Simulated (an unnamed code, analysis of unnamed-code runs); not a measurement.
# V_O in Na2WO4 (Fd-3m), charge +1, part 2 of 2

Aim: the structure, spin and electronic states of V_O in Na2WO4 (Fd-3m) with charge +1. The model is a cell of 56 host atoms with 1 O taken out.

unnamed code; plane-wave PAW DFT, LDA; relaxation and single points of a defect supercell at fixed charge in a uniform background.

So far: Starting point; Geometry, LDA.

## (3) Single point

Level of this step: plane-wave PAW DFT, LDA; single point of a charged defect supercell on the structure relaxed with LDA (unnamed code).

This run also reports how far each state near the gap is spread, and the spin density at the nuclei.

Input file qp1_M1.point/input.yaml:

```yaml
crystal:
  checkpoint: "../qp1_M1.relax_smeared.run"
  host: checkpoint
total_charge: 1
basis:
  ecutwfc: 420
  xc_grid: 2
hamiltonian:
  xc: lda
kpoints:
  mp_grid: { grid: [1, 1, 1] }
magnetization:
  spin_polarized: true
  initial_magnetization: 1
  spin_locking: { lock_magnetization: hard }
scf:
  occupations: { method: fermi_dirac, width: 0.01 }
  max_iter: 80
output:
  forces: true
  eigenvalues: true
  charged_corrections:
    epsilon: 2.87
    static_epsilon: 6.09
    defect_position: [0.385081, 0.385081, 0.385081]
  eigenstates: { localisation: true }
  populations: true
  efg: {}
  band_densities: [{ bands: [v1, v1] }, { bands: [c1, c1] }]
  write_density: true
  write_potential: true
  volumetric_format: npy
  elf: true
checkpoint:
  write: "../qp1_M1.point.run"
  compress: false
  write_wavefunctions: false
  write_every: 100000
```

Run with:

```bash
> dft run input.yaml --threads 4 --pin off --max-ram 7536MiB --backend cpu --events-out ev --progress --plain --runs-dir out
```

Numbers of over 12 decimals in the logs are rounded to 6 here.

Log:

```text
[...]
crystal.checkpoint: the structure is that of <dir>, a `relax` run, at its step 5: its result, under lda at a charge of 1 e; 55 atoms read, 1 with a starting moment; this run starts in the magnetic order that was found there; [...]
W: output.efg is read without spin–orbit coupling, which moves field gradients at and beside such atoms by some per cent and up to a factor of two; PAW files take it under magnetization.noncollinear and magnetization.spin_orbit
[...]
Crystal: 55 atoms, lattice volume = 712.605 Å³
Basis set: ecut = 420 eV, 13949 PW (Γ), exchange–correlation on 120×120×120 points (8 copies of the dense FFT grid, shifted against one another)
Bands: 276, of which v1, the nominal top of the filled ones, is band 221 counted from 1 (220 counted from 0)
Symmetry: 1 space group operations
[...]
k-points: 1
[...]
Starting moments: Σ|m| = 1 μB on 1 of 55 sites
[...]
SCF iter   1: F=—  HF=-121816.592722 eV  |F-HF|=—  |Δ(HF+E_count)|=         —  Δρ=5.90e-2 (↑5.90e-2 ↓5.81e-2)  dr2=1.76e2  dr2_m=1.20e-1  M=1.000 μB ∫|m|=1.047 μB  β_m=0.30  ethr=3.10e-3  ⟨swp⟩=6.0  Hψ=1938  notcnv=0
[...]
SCF iter  14: F=-121761.798823 eV  HF=-121761.798823 eV  |F-HF|=1.19e-8  |Δ(HF+E_count)|=   2.68e-8  Δρ=7.93e-7 (↑7.93e-7 ↓7.83e-7)  dr2=1.85e-8  dr2_m=1.49e-11  M=1.000 μB ∫|m|=1.070 μB  ethr=9.56e-12  ⟨swp⟩=17.0  Hψ=4418  notcnv=0
SCF 1 converged in 14 iterations: F = -121761.798823 eV  dr2 = 1.85e-8
[...]
SCF converged after 14 iterations
[...]
Magnetization: 1.0000 μB (221.0000 up, 220.0000 down)
Absolute magnetization: 1.0714 μB (∫|ρ↑−ρ↓|, with the PAW one-centre terms)
[...]
Per-site moments (μB) at R_I (Å): [(0.000653975, 0.921911), (-1.3277800768991414e-5, 0.954873), (0.000126341, 0.949770), [... 52 left out ...]
Free energy (F): -121761.798823 eV
[...]
Internal energy: -121761.798823 eV  (E = F + TS)
E sigma→0 (E₀):  -121761.798823 eV
Fermi energy:    6.361803 (↑ 7.160388, ↓ 5.740287) eV
[...]
--- Forces (eV/Å), atoms counted from 1 ---
  atom   1  Na    -0.00064811     0.00012490    -0.00051144
  atom   2  Na    -0.00001946    -0.00024490    -0.00025572
  [... 2 atoms left out ...]
  atom   5  Na    -0.00040590    -0.00043978    -0.00058881
  [... 3 atoms left out ...]
  atom   9  Na    -0.00054954    -0.00019895    -0.00072442
  [... 14 atoms left out ...]
  atom  24  W      0.00107462     0.00109211     0.00071869
  [... 1 atom left out ...]
  atom  26  O     -0.00000089    -0.00162830     0.00042356
  [... 2 atoms left out ...]
  atom  29  O     -0.00021330    -0.00004691    -0.00076412
  [... 4 atoms left out ...]
  atom  34  O     -0.00005725    -0.00021225    -0.00019122
  [... 7 atoms left out ...]
  atom  42  O     -0.00100444     0.00021594     0.00020012
  [... 4 atoms left out ...]
  atom  47  O      0.00051657    -0.00090991     0.00010283
  [... 4 atoms left out ...]
  atom  52  O      0.00116700     0.00108731    -0.00089494
  [... 3 atoms left out ...]
  max |Σ_I F_I| component: 3.70e-5 eV/Å
--- PAW observables at the nuclei: V_zz in 10²¹ V/m², potentials from the cell's mean, atoms counted from 1 ---
  atom   1  Na V_zz =    +1.368431   η = 0.3763   by run symmetry: allowed
            electrostatic potential = -980.088930 V   contact ρ = 5836.861867 e/Å³   contact ρ_s (e/Å³): all electrons +0.035689, valence +0.034739
  [... 6 lines on atoms farther from the defect left out ...]
  atom   5  Na V_zz =    +1.367720   η = 0.3759   by run symmetry: allowed
[...]
atom   9  Na V_zz =    +1.367935   η = 0.3760   by run symmetry: allowed
[...]
atom  24  W  V_zz =   +57.669739   η = 0.0005   by run symmetry: allowed
[...]
atom  26  O  V_zz =    +1.363367   η = 0.6111   by run symmetry: allowed
[...]
atom  29  O  V_zz =    +1.362414   η = 0.6138   by run symmetry: allowed
[...]
atom  34  O  V_zz =    +1.362161   η = 0.6152   by run symmetry: allowed
[...]
atom  42  O  V_zz =    +4.939609   η = 0.4777   by run symmetry: allowed
[...]
atom  47  O  V_zz =    +4.939827   η = 0.4776   by run symmetry: allowed
[...]
atom  52  O  V_zz =    +4.939823   η = 0.4780   by run symmetry: allowed
[...]
--- Charged-cell corrections in eV (Makov–Payne, q = +1.000 e, ε = 2.870 of the electrons, 6.090 with the ions) ---
[...]
E_corr1          = +0.796884  (monopole, q²α_M/2εL)
  F Makov-Payne    = n/a  (the rows are of the electrons' constant alone; dft place-levels tells what screens the charge)
[...]
--- Band table (eV) ---
[...]
--- Löwdin populations: 55 sites ---
  site symbol       q [e]    m [muB]
     0     Na      8.2783     0.0167
     1     Na      8.2743     0.0001
  [... 2 atoms left out ...]
     4     Na      8.2782     0.0167
  [... 3 atoms left out ...]
     8     Na      8.2782     0.0167
  [... 14 atoms left out ...]
    23      W     12.5517     0.7994
  [... 1 atom left out ...]
    25      O      6.7256     0.0098
  [... 2 atoms left out ...]
    28      O      6.7256     0.0098
  [... 4 atoms left out ...]
    33      O      6.7256     0.0098
  [... 7 atoms left out ...]
    41      O      6.6187     0.0055
  [... 4 atoms left out ...]
    46      O      6.6187     0.0055
  [... 4 atoms left out ...]
    51      O      6.6186     0.0054
  [... 3 atoms left out ...]
  spilling = 0.004538 (of n_electrons = 441.000000)
--- Band densities, each state counted as filled ---
  window                                       electrons  max residual (eV)  cut levels
  bands: [v1, v1]                    1.000000 + 1.000000             4.7e-5           0
  bands: [c1, c1]                    1.000000 + 1.000000             2.1e-5           2
```

Wall time 13 s (4 threads of Intel Xeon 6975P-C (Granite Rapids), shared host); peak memory 1.5 GiB.

States next to the filling edge at the first k-point, on the run's own zero (eigenstates.tsv). The participation number counts the atoms that a state is spread over, of 55; bands count from 0.

```csv
spin,band,energy (eV),occupation,participation,largest share on,share
down,214,4.584,1.00,16.0,O30,0.10
down,215,4.608,1.00,16.1,O40,0.12
down,216,4.608,1.00,16.1,O40,0.12
down,217,4.626,1.00,21.6,O36,0.09
down,218,4.626,1.00,21.6,O28,0.08
down,219,4.629,1.00,22.4,O43,0.06
down,220,6.842,0.00,2.5,W24,0.62
down,221,8.780,0.00,2.7,W24,0.57
down,222,8.780,0.00,2.7,W24,0.57
down,223,9.744,0.00,31.0,W24,0.09
down,224,9.912,0.00,7.1,W19,0.27
up,215,4.607,1.00,16.2,O40,0.12
up,216,4.607,1.00,16.2,O40,0.12
up,217,4.622,1.00,21.5,O36,0.08
up,218,4.622,1.00,21.7,O28,0.07
up,219,4.623,1.00,22.3,O43,0.06
up,220,5.882,1.00,2.6,W24,0.61
up,221,8.446,0.00,2.8,W24,0.56
up,222,8.446,0.00,2.8,W24,0.56
up,223,9.620,0.00,28.4,W24,0.11
up,224,9.905,0.00,17.3,W17,0.13
up,225,9.906,0.00,7.0,W19,0.25
```

Under LDA at the zone centre alone, the highest filled state is spin up, spread over 3 of 55 atoms, and the lowest empty one, 0.96 eV above it, is spin down, spread over 3 of 55 atoms.

Löwdin populations of the atoms near the centre, and their excess over far atoms of the same element, which can also hold differences between inequivalent host sites (the log counts sites from 0):

```
atom  distance from the centre (Å)  electrons  excess
 W24                          1.97     12.552   0.271
 Na1                          2.52      8.278   0.003
 Na9                          2.52      8.278   0.003
 Na5                          2.53      8.278   0.003
 O42                          2.95      6.619  -0.098
 O52                          2.96      6.619  -0.098
 O47                          2.96      6.619  -0.098
 O34                          3.05      6.726   0.009
```

The largest moments in the atoms' spheres: W24 0.18, O25 0.01, O29 0.01, O34 0.01, O35 0.01, O31 0.01 μB.

Contact couplings A = (2/3) μ0 ge μB gN μN ρs / (2S h), for each element's most abundant magnetic isotope:

```
atom  isotope  distance from the centre (Å)  contact spin density (e/Å³)  A (MHz)
 W24     183W                          1.97                         52.0   1452.8
 O25      17O                          3.06                       0.0742     -6.7
 O29      17O                          3.06                       0.0742     -6.7
 O34      17O                          3.05                       0.0742     -6.7
 O35      17O                          3.07                       0.0742     -6.7
 O31      17O                          3.07                       0.0741     -6.7
 O26      17O                          3.06                       0.0740     -6.6
 Na9     23Na                          2.52                       0.0357      6.3
 Na5     23Na                          2.53                       0.0357      6.3
 Na1     23Na                          2.52                       0.0357      6.3
```

Spin density in the ac plane at fractional y = 0.385, through the centre, with atoms of Na and O within 0.45 Å of it.

Ten even steps from '_' (-0.01 e/Å³) to '@' (0.12 e/Å³), each cell a mean:
```
__________________________________________________
__________________________________________________
__________________________________________________
__________________..______________________________
__________________..______________________________
__________________________________________________
________________________________....______________
__..........______....________........____________
__......::..____..........______......____________
____....::..__..............______________________
______............::----::....____________________
____________....::--++**++::....__________________
__________......::==##@@%%==::....________________
__________......::==##@@%%==::....________________
__________......::--++**++--::....______..________
__________........::------::......______..________
__________............::........__________________
____________..................____________________
______________............__......________________
____________________________..::....______________
______....__________________..::..________________
______________________________......______________
______________________________......______________
__________________________________________________
```
Columns run along a (8.9 Å), rows up along c (8.9 Å). Atoms in or near the plane, at fractional coordinates: Na at (0.10, 0.37), Na at (0.63, 0.88), Na at (0.37, 0.10), Na at (0.88, 0.63), O at (0.14, 0.62), O at (0.62, 0.14), O at (0.37, 0.85), O at (0.85, 0.37), O at (0.12, 0.12), O at (0.62, 0.62), O at (0.89, 0.89).

ELF in the ac plane at fractional y = 0.385, through the centre, with atoms of Na and O within 0.45 Å of it. It is the smooth field of the valence electrons, not physical close to the nuclei.

Values, 13 rows by 16 columns, each cell a mean:
```
0.18 0.11 0.13 0.06 0.27 0.54 0.56 0.35 0.05 0.33 0.40 0.14 0.29 0.74 0.72 0.51
0.33 0.05 0.03 0.15 0.64 0.72 0.72 0.69 0.15 0.53 0.42 0.35 0.39 0.79 0.57 0.76
0.13 0.07 0.11 0.12 0.41 0.73 0.77 0.57 0.07 0.23 0.32 0.10 0.21 0.61 0.66 0.52
0.13 0.55 0.64 0.38 0.15 0.27 0.34 0.12 0.23 0.54 0.56 0.34 0.04 0.18 0.26 0.09
0.33 0.80 0.64 0.75 0.34 0.07 0.04 0.13 0.62 0.72 0.71 0.71 0.14 0.52 0.43 0.37
0.29 0.78 0.79 0.73 0.32 0.07 0.09 0.12 0.41 0.71 0.76 0.62 0.08 0.36 0.45 0.20
0.04 0.18 0.24 0.20 0.08 0.28 0.52 0.36 0.19 0.27 0.36 0.13 0.18 0.36 0.32 0.12
0.21 0.50 0.49 0.14 0.04 0.56 0.87 0.72 0.27 0.07 0.04 0.18 0.68 0.76 0.80 0.48
0.23 0.50 0.52 0.17 0.02 0.27 0.58 0.47 0.16 0.07 0.07 0.19 0.65 0.69 0.77 0.48
0.06 0.20 0.20 0.11 0.02 0.01 0.03 0.04 0.21 0.46 0.44 0.19 0.22 0.49 0.51 0.17
0.52 0.76 0.79 0.60 0.07 0.36 0.40 0.10 0.52 0.78 0.71 0.61 0.18 0.08 0.06 0.09
0.60 0.64 0.66 0.67 0.16 0.52 0.48 0.27 0.47 0.80 0.73 0.71 0.22 0.04 0.04 0.14
0.26 0.56 0.69 0.40 0.05 0.30 0.33 0.09 0.16 0.42 0.42 0.25 0.07 0.23 0.25 0.16
```
Columns run along a (8.9 Å), rows up along c (8.9 Å). Atoms in or near the plane, at fractional coordinates: Na at (0.10, 0.37), Na at (0.63, 0.88), Na at (0.37, 0.10), Na at (0.88, 0.63), O at (0.14, 0.62), O at (0.62, 0.14), O at (0.37, 0.85), O at (0.85, 0.37), O at (0.12, 0.12), O at (0.62, 0.62), O at (0.89, 0.89).

Valence density in the ac plane at fractional y = 0.385, through the centre, with atoms of Na and O within 0.45 Å of it. It is the smooth field of the valence electrons, not physical close to the nuclei.

Ten steps, logarithmic in the rise over the least value, from '_' (0 e/Å³) to '@' (16 e/Å³), each cell a mean:
```
--::....______....::....____..::::..____::--====--
::..________..::======::....==####++....--**##**==
::..________..==**##**--..::**@@@@**::..==##%%##==
..________..::==**##**==....++%%%%++....--**##**--
__________..::--++**++--..__::====::____::--==--::
____........::::----::..______....________......__
__..::----::::........____..::--::..____..::::..__
..::==**++==::..________..::==**++--..__--####++..
..--**####++::..________..--**%%##++::..++@@@@%%--
..--++####==::________..::--**####++::..==%%%%**::
__..--====::..________..::--==++++--..__..====--__
____..::....________....::::::::::..______....____
__..::::..__________............______..::::::..__
..==****--____________......________..::==++++--..
::##@@@@++..________________________..--**####==::
::**@@%%++..______________________..::--**##**==..
__--++==::______________________....::--==++==::..
__........__________________..::::::::::::::::..__
__..::::::..______________..--====--::......______
..--++++==::....--++--....::++##**++::..__________
::++####**--..--##@@##--..--**####++::..________..
--++####**--..==%%@@%%==..::==****==::__________..
--==++++==::..::++##**::__..::----::..______....::
------::::..____..::..______......________..::::--
```
Columns run along a (8.9 Å), rows up along c (8.9 Å). Atoms in or near the plane, at fractional coordinates: Na at (0.10, 0.37), Na at (0.63, 0.88), Na at (0.37, 0.10), Na at (0.88, 0.63), O at (0.14, 0.62), O at (0.62, 0.14), O at (0.37, 0.85), O at (0.85, 0.37), O at (0.12, 0.12), O at (0.62, 0.62), O at (0.89, 0.89).

From the caveats of place-levels on the LDA run of this state at the zone centre alone, each cut to its opening words:

- charge +1 (1 μB): its only k-point is the zone centre, where a defect's energies can be off by tenths of an eV or more
- charge +1 (1 μB): it set out from the moments of a save, which an earlier run chose
- charge +1 (1 μB): flagged: stability check not made

## (4) Summary of results

```yaml
charge: +1
total_moment: 1.00 μB, locked in the input
energy_gained_in_the_first_finished_relaxation_of_this_state_as_set_up: 1.87 eV, from the randomly displaced start
largest_displacement_from_the_ideal_sites: 0.20 Å
atoms_nearest_to_the_centre: W 1.97, Na 2.52, Na 2.52, Na 2.53, O 2.95, O 2.96, O 2.96 Å
highest_filled_state_at_the_first_k_point: spin up, spread over 3 of 55 atoms
lowest_empty_state_at_the_first_k_point: 0.96 eV above it, spin down, spread over 3 of 55 atoms
largest_contact_hyperfine_coupling: 1453 MHz (183W, W24)
```

In words: At charge +1 the cell relaxes by 1.87 eV from its start (a figure that depends in part on that start) in its first finished relaxation; after the last one (LDA) atoms stand up to 0.20 Å from the ideal sites; at the first k-point the highest filled state is spread over 3 of 55 atoms and the lowest empty one lies 0.96 eV above it. place-levels (LDA) holds charge +1 at 1 μB. The energy fell by 1.866 eV from the randomly displaced start; against the sites as typed, Na1 ends farthest off, by 0.20 Å, once the mean shift is taken out. Against a neutral run at the same places, place-levels reads the difference in charge as narrow (1.17 Å where it is widest against the cell, wide from 1.55 Å); the carrier so read can be that of either run. What this leaves open: sampling at the zone centre alone can move energies of charged and open-shell states by tenths of an eV or more in cells of this size; the images are only 8.9 Å apart; LDA makes the gap too small and tends to spread out bound carriers; spin–orbit coupling, which can matter with heavy atoms, is left out.

[Logs are printed without paths, hosts, clocks, repeated set-up lines and the standing remarks that a program may print on its own settings, such as how far it seeks lower states.]

[Hosts, paths, dates, database ids (printed as entryN), source tags and the programs' standing remarks are cut or masked in the printed files.]

[A defect's name tells the site on which it was built; relaxed atoms can leave that site.]

[For some hosts the program warned that the k-mesh of the response run may be too coarse for force constants and the static dielectric constant; such warnings are not shown here.]
